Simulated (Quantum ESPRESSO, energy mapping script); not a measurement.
# Predicting a coupling of MnSe from a short series in U

How does exchange in MnSe follow U? One row of the series is withheld as a test of the fit.

Main program and level: Quantum ESPRESSO 7.5; PBE+U; plane waves, U on orthogonalised atomic orbitals unless named otherwise, collinear spin, no spin–orbit coupling.

The database entry behind the starting cell is an old determination (1938), so it need not match the best structure at ambient conditions.

## Step 1: Set-up

The structure is cubic, space group F-43m (No. 216). Conventional cell: a = 5.820 Å, b = 5.820 Å, c = 5.820 Å, α = 90.00°, β = 90.00°, γ = 90.00°. Nearest to Mn lie 4 Se at 2.52 Å. Se has 4 Mn at 2.52 Å nearest. Farther neighbours and most contacts between anions are not listed.

The potential files are GBRV's for PBE; pw.x takes the functional from them.

## Step 2: One run of the series

pw.in reads:

```
&control
  calculation = 'scf'
  prefix = 'pw'
  outdir = './tmp/'
  pseudo_dir = './pseudo/'
  verbosity = 'low'
/
&system
  ibrav = 0
  nat = 4
  ntyp = 3
  ecutwfc = 45
  ecutrho = 360
  nbnd = 33
  occupations = 'smearing'
  smearing = 'fd'
  degauss = 0.00367493
  nspin = 2
  starting_magnetization(1) = 0.3000
  starting_magnetization(2) = -0.3000
/
&electrons
  conv_thr = 1.0e-08
  electron_maxstep = 120
  mixing_beta = 0.3
  mixing_mode = 'plain'
/
ATOMIC_SPECIES
  Mn1 54.9380 Mn.upf
  Mn2 54.9380 Mn.upf
  Se 78.9710 Se.upf
CELL_PARAMETERS angstrom
  0.00000000 -2.91000000 -2.91000000
  0.00000000 2.91000000 -2.91000000
  5.82000000 0.00000000 0.00000000
ATOMIC_POSITIONS crystal
  Mn1 0.50000000 0.50000000 0.50000000
  Mn2 0.00000000 0.00000000 0.00000000
  Se 0.00000000 0.50000000 0.75000000
  Se 0.50000000 0.00000000 0.25000000
K_POINTS automatic
  5 5 4 0 0 0
HUBBARD {ortho-atomic}
U Mn1-3d 4
U Mn2-3d 4
```

On the command line:

```sh
OMP_NUM_THREADS=1 mpirun -n 8 pw.x -nk 8 -in pw.in > pw.out
```

The program printed:

```text
Program PWSCF v.7.5 starts
[...]
unit-cell volume          =     665.1745 (a.u.)^3
     number of atoms/cell      =            4
[...]
number of electrons       =        42.00
     number of Kohn-Sham states=           33
     kinetic-energy cutoff     =      45.0000  Ry
     charge density cutoff     =     360.0000  Ry
     scf convergence threshold =      1.0E-08
[...]
xc contribution           =    -112.97069724 Ry
     ewald contribution        =    -243.85749284 Ry
     Hubbard energy            =       0.09645610 Ry
     total magnetization       =     0.00 Bohr mag/cell
     absolute magnetization    =     9.68 Bohr mag/cell
     convergence has been achieved in  12 iterations
=------------------------------------------------------------------------------=
   JOB DONE.
=------------------------------------------------------------------------------=
[key lines of the parts left out:]
!    total energy              =    -509.63052792 Ry
the Fermi energy is     7.0155 ev
```

The job ended after 16 s (8 MPI ranks of Intel Xeon Platinum 8559C (Emerald Rapids), shared host; peak memory 1.2 GiB; 2.2 min of CPU time).

At each step 5 orders with opposed moments are measured from the parallel order and fitted to E = −Σ J e·e over ordered pairs of unit vectors. The series follows the Mn–Mn pairs, 4.12 Å apart in the run shown.

## Step 3: The series

| U (eV) | J (meV) | largest moment (μB) |
| --- | --- | --- |
| 4 | -5.02 | 4.43 |
| 5 | ? | ? |
| 6 | -2.76 | 4.49 |
| 7 | -1.99 | 4.51 |

Wanted: J at U = 5.

## Step 4: The fit

The simplest form of superexchange, t²/(U + Δ), with Δ an offset, makes 1/|J| a straight line in U. Fitted as straight lines, ln|J| holds these rows better than 1/|J|, so take it as an empirical form: ln|J| = a + b U.

| x | y | x − x̄ | y − ȳ | fit |
| --- | --- | --- | --- | --- |
| 4 | 1.613 | -1.67 | 0.508 | 1.617 |
| 6 | 1.015 | 0.333 | -0.0904 | 1.003 |
| 7 | 0.6881 | 1.33 | -0.417 | 0.6961 |

With x̄ = 5.667 and ȳ = 1.106, least squares gives b = Σ(x − x̄)(y − ȳ)/Σ(x − x̄)² = -0.3071 and a = ȳ − b x̄ = 2.846. At x = 5 the line gives y = 1.310, so J = -3.71 meV.

## Step 5: Outcome

* J predicted by the fit: -3.71 meV
* J of the withheld step: -3.74 meV

The fit predicts -3.71 meV and the withheld step gave -3.74 meV, a miss of 0.03 meV. The line holds the rows used within 1 % of the largest J. J shrinks by a factor of 1.36 for each eV of U on average over this range. The series was picked because its coupling changes steadily; 3 further steps are left out of the fit, since the number of shells taken differs there or no usable fit came out; their first fits give -8.88 meV, -6.69 meV and -11.8 meV for this pair, which the law need not meet.

[Logs and program files are shortened in this print: banners, set-up blocks, solver, clock and traceback lines can be left out without a mark of their own.]

[Logs are printed without paths, hosts, clocks, repeated set-up lines and the standing remarks that a program may print on its own settings, such as how far it seeks lower states.]

[Hosts, paths, dates, database ids (printed as entryN), source tags and the programs' standing remarks are cut or masked in the printed files.]

[Where a cell is said to come from a database of computed structures, the database is the Materials Project.]
